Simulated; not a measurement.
# Cs with Rb on a Cs site: spectral function in the small cell's zone, part 2 of 2

Aim: the bands of Cs with Rb on a Cs site unfolded onto the small cell's zone, to see what the defect does to them. Spin–orbit coupling is left out of the bands throughout.

DFT, LDA, plane-wave PAW, default files, scalar-relativistic.

So far. Step 2 (The host crystal): The run ends at a pressure of -0.28 GPa.

## 4. Unfolding onto the small cell (continued)

This run's widths, added to any smearing of the DOS itself: Gaussian 0.2 eV, Lorentzian 0.2 eV plus 0.03 an eV of depth. The intensity by binding energy, zero at the Fermi level; values in % of the maximum within 13 eV:

```
binding energy (eV)  21.2 eV  150 eV  1486.7 eV  5414.7 eV  8047.8 eV
                 -1   0.0590   0.124     0.0904     0.0995      0.108
                  0   0.0977    1.43      0.690      0.913       1.09
                  1    0.106    1.28      0.625      0.822      0.983
                  2    0.107   0.228      0.165      0.182      0.198
                  3    0.136   0.189      0.164      0.169      0.175
                  4    0.179   0.228      0.206      0.209      0.214
                  5    0.249   0.300      0.278      0.280      0.285
                  6    0.368   0.426      0.402      0.403      0.408
                  7    0.600   0.668      0.640      0.640      0.645
                  8     1.15    1.23       1.20       1.19       1.20
                  9     3.00    3.10       3.06       3.06       3.06
                 10     19.6    19.7       19.7       19.7       19.7
                 11     40.6    40.9       40.8       40.7       40.7
                 12        -    5.18       4.83       4.53       4.47
                 13        -    11.7       8.67       5.67       5.00
                 14        -    1.69       1.37       1.13       1.09
                 15        -   0.783      0.648      0.604      0.610
                 16        -   0.549      0.436      0.439      0.460
                 17        -   0.476      0.352      0.379      0.412
                 18        -   0.485      0.330      0.380      0.428
                 19        -   0.573      0.359      0.441      0.511
                 20        -   0.789      0.461      0.596      0.707
                 21        -    1.30      0.723      0.971       1.17
                 22        -    2.83       1.52       2.09       2.55
                 23        -    10.7       5.68       7.91       9.70
                 24        -    43.0       22.7       31.7       39.0
                 25        -    7.19       3.81       5.29       6.49
                 26        -    2.35       1.25       1.71       2.09
                 27        -    1.38      0.721      0.966       1.16
                 28        -    1.81      0.893       1.13       1.33
                 29        -    4.30       2.04       2.51       2.90
```

Maxima picked by a test of local sharpness, so broad peaks and shoulders can be missing; peaks within 0.45 eV of a curve's cut are left out. Valence peaks, by row:

```
photon energy (eV)  binding energy (eV)  height (% of the maximum within 13 eV)  main shell  its share (%)
              21.2                 10.6                                     100       Cs 5p            100
               150                28.85                                   4.521       Rb 4s           90.4
               150                 23.9                                   45.63       Cs 5s          99.75
               150                12.95                                   12.15       Rb 4p          87.52
               150                 10.6                                     100       Cs 5p          99.69
              1487                 23.9                                   24.09       Cs 5s          99.67
              1487                12.95                                   8.974       Rb 4p          83.58
              1487                 10.6                                     100       Cs 5p          99.81
              5415                 23.9                                   33.65       Cs 5s          99.75
              5415                12.95                                   5.867       Rb 4p          74.55
              5415                 10.6                                     100       Cs 5p          99.84
              8048                 23.9                                   41.33       Cs 5s          99.78
              8048                12.95                                   5.174       Rb 4p          70.86
              8048                 10.6                                     100       Cs 5p          99.83
```

Sums over each group's atoms; left-over states aren't shared out by site. Site centres, by row:

```
group  element  shell  occupied states  centre of occupied part (eV)  centre up to the window's top (eV)
  Cs1       Cs     5s            7.967                        -23.88                              -23.88
  Cs1       Cs     6s            3.923                        -1.049                             -0.1613
  Cs1       Cs     5p             23.9                        -10.61                              -10.61
  Rb3       Rb     4s            1.996                        -28.88                              -28.88
  Rb3       Rb     5s            1.119                       -0.8948                             -0.1621
  Rb3       Rb     4p            5.985                        -12.95                              -12.95
  Cs5       Cs     5s            3.984                        -23.88                              -23.88
  Cs5       Cs     6s            1.963                        -1.048                             -0.1605
  Cs5       Cs     5p            11.95                        -10.61                              -10.61
  Cs6       Cs     5s            7.966                        -23.88                              -23.88
  Cs6       Cs     6s            3.936                        -1.063                             -0.1793
  Cs6       Cs     5p            23.89                        -10.61                              -10.61
  Cs7       Cs     5s            3.984                        -23.88                              -23.88
  Cs7       Cs     6s            1.952                        -1.053                             -0.1603
  Cs7       Cs     5p            11.95                        -10.61                              -10.61
  Cs9       Cs     5s            3.983                        -23.88                              -23.88
  Cs9       Cs     6s            1.959                        -1.068                             -0.1789
  Cs9       Cs     5p            11.95                        -10.61                              -10.61
 Cs10       Cs     5s            1.992                        -23.87                              -23.87
 Cs10       Cs     6s            1.002                        -1.051                             -0.1838
 Cs10       Cs     5p            5.973                         -10.6                               -10.6
```

Broadened DOS, unweighted empty DOS against E, zero at the Fermi level; read off at these points:

```
E (eV)  broadened DOS, unweighted empty DOS (states/eV/cell)
 -0.93                                                1.8e-4
 -0.72                                               0.00793
 -0.53                                                 0.156
 -0.33                                                  1.40
 -0.12                                                  6.00
 -0.03                                                  9.66
  0.07                                                  13.4
  0.17                                                  16.5
  0.38                                                  19.8
  0.57                                                  23.6
  0.78                                                  32.7
  0.97                                                  42.9
  1.18                                                  46.1
  1.38                                                  44.5
  1.57                                                  43.4
  1.77                                                  40.9
  1.98                                                  35.3
  2.08                                                  32.3
  2.27                                                  28.3
  2.48                                                  28.5
  2.67                                                  33.2
  2.88                                                  41.8
  3.08                                                  51.6
```

ELF in the ac plane at fractional y = 0.125, through the centre, with atoms of Rb and Cs within 0.45 Å of it. It is the smooth field of the valence electrons, not physical close to the nuclei.

Values, 13 rows by 16 columns, each cell a mean:
```
0.14 0.16 0.07 0.18 0.12 0.43 0.71 0.60 0.55 0.10 0.27 0.11 0.08 0.09 0.09 0.08
0.18 0.17 0.20 0.33 0.22 0.18 0.67 0.76 0.45 0.09 0.17 0.08 0.37 0.46 0.17 0.10
0.28 0.32 0.25 0.24 0.31 0.21 0.12 0.14 0.10 0.23 0.21 0.08 0.44 0.65 0.30 0.08
0.31 0.24 0.13 0.12 0.19 0.33 0.30 0.18 0.15 0.21 0.25 0.12 0.09 0.16 0.09 0.12
0.31 0.25 0.14 0.13 0.20 0.28 0.14 0.08 0.18 0.13 0.09 0.23 0.22 0.12 0.11 0.20
0.11 0.22 0.28 0.27 0.32 0.31 0.10 0.21 0.63 0.56 0.13 0.13 0.15 0.11 0.28 0.23
0.51 0.10 0.28 0.24 0.16 0.17 0.12 0.11 0.37 0.40 0.11 0.11 0.08 0.54 0.78 0.74
0.77 0.13 0.14 0.07 0.16 0.19 0.09 0.09 0.09 0.08 0.11 0.22 0.10 0.54 0.65 0.48
0.37 0.09 0.13 0.09 0.50 0.66 0.28 0.08 0.26 0.31 0.31 0.33 0.20 0.14 0.49 0.63
0.10 0.20 0.24 0.08 0.24 0.42 0.20 0.08 0.26 0.28 0.19 0.18 0.25 0.24 0.14 0.10
0.08 0.09 0.17 0.20 0.11 0.09 0.10 0.20 0.31 0.21 0.11 0.11 0.20 0.33 0.23 0.10
0.44 0.34 0.08 0.19 0.32 0.19 0.13 0.18 0.29 0.29 0.18 0.17 0.26 0.32 0.11 0.14
0.60 0.59 0.15 0.13 0.17 0.15 0.49 0.44 0.13 0.24 0.34 0.28 0.27 0.28 0.12 0.17
```
Columns run along a (13.2 Å), rows up along c (13.2 Å). Atoms in or near the plane, at fractional coordinates: Rb at (0.44, 0.94), Cs at (0.94, 0.44).

Electrostatic potential energy in the ac plane at fractional y = 0.125, through the centre, with atoms of Rb and Cs within 0.45 Å of it. With pseudopotentials it is smooth inside the atoms' cores, unlike the true potential.

Values in eV, 13 rows by 16 columns, each cell a mean:
```
  2   2   3   4   4  -2 -20 -20  -5   3   4   4   3   3   4   3
  4   4   4   4   4   1 -10 -14  -3   3   4   3   0  -1   2   4
  4   4   4   4   4   4   3   2   3   4   4   3   0  -3   1   4
  4   4   4   4   4   4   4   4   4   4   4   4   3   2   3   4
  4   4   4   4   4   4   4   3   2   2   4   4   4   4   4   4
  3   4   4   4   4   4   4   2  -2  -1   2   4   4   3   1   2
 -3   3   4   4   4   4   4   3   0   0   2   4   3  -3 -17 -16
-10   2   4   3   2   2   3   4   4   3   4   4   3  -4 -19 -20
  0   3   4   3  -1  -3   1   4   4   4   4   4   4   3  -3  -7
  4   4   4   3   1   0   2   4   4   4   4   4   4   4   4   3
  3   4   4   4   4   3   4   4   4   4   4   4   4   4   4   4
  0   1   3   4   4   4   4   4   4   4   4   4   4   4   4   2
 -2  -2   2   4   4   2  -4  -3   2   4   4   4   4   4   4   2
```
Columns run along a (13.2 Å; values clipped at the 3rd and 97th percentile), rows up along c (13.2 Å). Atoms in or near the plane, at fractional coordinates: Rb at (0.44, 0.94), Cs at (0.94, 0.44).

Valence density in the ac plane at fractional y = 0.125, through the centre, with atoms of Rb and Cs within 0.45 Å of it. It is the smooth field of the valence electrons, not physical close to the nuclei.

Ten steps, logarithmic in the rise over the least value, from '0' (0.0 e/Å³) to '9' (2.0 e/Å³), each cell a mean:
```
2222210000013699998520000000000000001
0010000000013699999631000000111110000
0000000000002479998531000001233321000
0000000000000135664310000012345542100
0000000000000001111000000002345543100
0000000000000000000000000001233332100
0000000000000000000000000000011111000
0000000000000000000000000000000000000
0000000000000000011222100000000000000
0000000000000000123444320000000000000
1000000000000000124555421000001233432
4210000000000000013444421000012467776
7420000000000000001223210000013688888
8631000000111100000011000000013688668
7531000012333321000000000000002468888
5310000013455432000000000000000135666
2100000012455432100000000000000011222
0000000001233321000000000000000000000
0000000000011110000000000000000000000
0000000000000000000000000000000000000
2221100000000000000000000000000000001
4443210000000000000000000000000000012
4554320000000123221000000000000000013
3444321000002467764210000000000000012
```
Columns run along a (13.2 Å), rows up along c (13.2 Å). Atoms in or near the plane, at fractional coordinates: Rb at (0.44, 0.94), Cs at (0.94, 0.44).

The spectra weight each projected shell by its atomic cross section (Dirac–Hartree–Slater) and angular factor, for unpolarised light with the analyser at 90° from the beam. Broadening, on top of any smearing of the DOS itself: a Gaussian of 0.2 eV and a Lorentzian of 0.2 eV plus 0.03 times the binding energy (full widths), Fermi edge at 20 K. Curves are cut 10 eV under the photon energy, above any shell that the free atom's threshold puts out of reach, or at the lower edge of the window: 11.2 eV at 21.2 eV, 30 eV at 150 eV, 30 eV at 1486.7 eV, 30 eV at 5414.7 eV and 30 eV at 8047.8 eV. A star in tables and legends marks shells that hold the states left over by the projection (0.3 % of the filled ones), a stand-in for orbitals that the files don't project on. Dipole terms alone, which is rough above 3 keV; no background, satellites or final-state effects.

How the area divides among the shells (%):

```
shell  21.2 eV  150 eV  1486.7 eV  5414.7 eV  8047.8 eV
Cs 5s      0.0    37.2       25.1       32.4       37.0
Cs 5p     99.9    51.9       66.6       61.4       57.1
Rb 4s      0.0     3.4        2.0        2.3        2.4
Rb 4p      0.0     6.0        5.4        2.9        2.3
```

States with weight above 0.08 nearest the zero at Γ of the zone, within the window kept, -1.7 to 3.6 eV (levels that the program groups as degenerate share a row):

```
E (eV)  weight, total
 -1.72           1.00
  2.44           0.59
  2.45           0.31
  2.51           0.95
  2.53           0.64
  2.60           0.39
  3.37           0.71
  3.37           0.52
  3.39           0.22
  3.40           0.10
```

States with weight above 0.08 nearest the zero at H of the zone, within the window kept, -1.7 to 3.6 eV (levels that the program groups as degenerate share a row):

```
E (eV)  weight, total
  0.69           0.96
  0.69           0.94
  3.05           0.97
  3.05           0.98
  3.05           0.98
```

States with weight above 0.08 nearest the zero at N of the zone, within the window kept, -1.7 to 3.6 eV (levels that the program groups as degenerate share a row):

```
E (eV)  weight, total
  0.01           0.49
  0.03           0.50
  0.94           0.48
  0.96           0.49
  1.63           0.47
  1.69           0.36
  3.18           0.39
  3.20           0.44
```

States with weight above 0.08 nearest the zero at P of the zone, within the window kept, -1.7 to 3.6 eV (levels that the program groups as degenerate share a row):

```
E (eV)  weight, total
  1.03           0.93
  1.03           0.89
  1.04           0.92
  2.28           0.98
```

The largest force component on a free atom is 0.012 eV/Å, so the atoms are at rest for these settings too. At the Fermi level the DOS is 21.58 states/eV a cell, and on the broadened curves Cs 6s holds 86 % of the total there.

## 5. Outcome

```yaml
least_gap_of_the_main_run_on_its_meshes_and_path: under 0.05 eV or none
weight_of_the_stored_levels_near_the_edges_6_ev_each_way_at_most_held_by_levels_of_under_half_a_state: 29 %, in 11.7 levels a point
strongest_listed_peak_within_13_ev_of_the_zero_at_1486p7_ev: 10.6 eV binding, mostly Cs 5p
strongest_listed_peak_within_13_ev_of_the_zero_at_21p2_ev: 10.6 eV binding, mostly Cs 5p
```

In Cs with Rb on a Cs site, 48 % of the unfolded weight of the stored levels near the edges (6 eV each way at most) lies in levels of weight 0.8 or more, which follow one band of the small cell, and 29 % in levels under 0.5; close or degenerate levels can share a band's weight without a visible splitting, and the cell has no clear gap on its mesh. At 21.2 eV the valence spectrum has its highest listed peak within 10.8 eV at 10.6 eV (Cs 5p). At 1486.7 eV the valence spectrum has its highest listed peak within 13 eV at 10.6 eV (Cs 5p). The shell named is the one with most of the intensity, cross sections included, not always the one with most states there. In the main run, from 1486.7 eV towards hard X-rays the Cs 5s share grows by 12 points, as its cross section falls more slowly with photon energy than those of the shells it gains on. Spin–orbit coupling is left out, which matters for the heavy atoms here. Point labels of the unfolded spectra are those of the small cell's ideal zone; band tables of other cells use their own zones, and a strained cell shifts the points a little. One cell of 16 atoms and one direction of each star were sampled; over many such cells the split levels would merge into broadened bands.

Measured cost of this study's runs, whether or not they are used above (LDA, cutoff 420 eV), all on 2 threads of Arm Neoverse V1, shared host:

| run | formula | atoms | k-mesh | wall time |
| --- | --- | --- | --- | --- |
| SCF | Cs | 1 | 6×6×6 | 0.68 s |
| relaxation of atoms | Cs15Rb | 16 | 4×4×4 | 3.7 min |
| SCF, states at listed k-points and DOS | Cs15Rb | 16 | 4×4×4 | 18 min |

[Logs are printed without paths, hosts, clocks, repeated set-up lines and the standing remarks that a program may print on its own settings, such as how far it seeks lower states.]

[Hosts, paths, dates, database ids (printed as entryN), source tags and the programs' standing remarks are cut or masked in the printed files.]

[Maps of the electrostatic potential energy from the program leave out the sawtooth potential of an applied field or a dipole correction, so their vacuum need not be flat; work functions include it.]
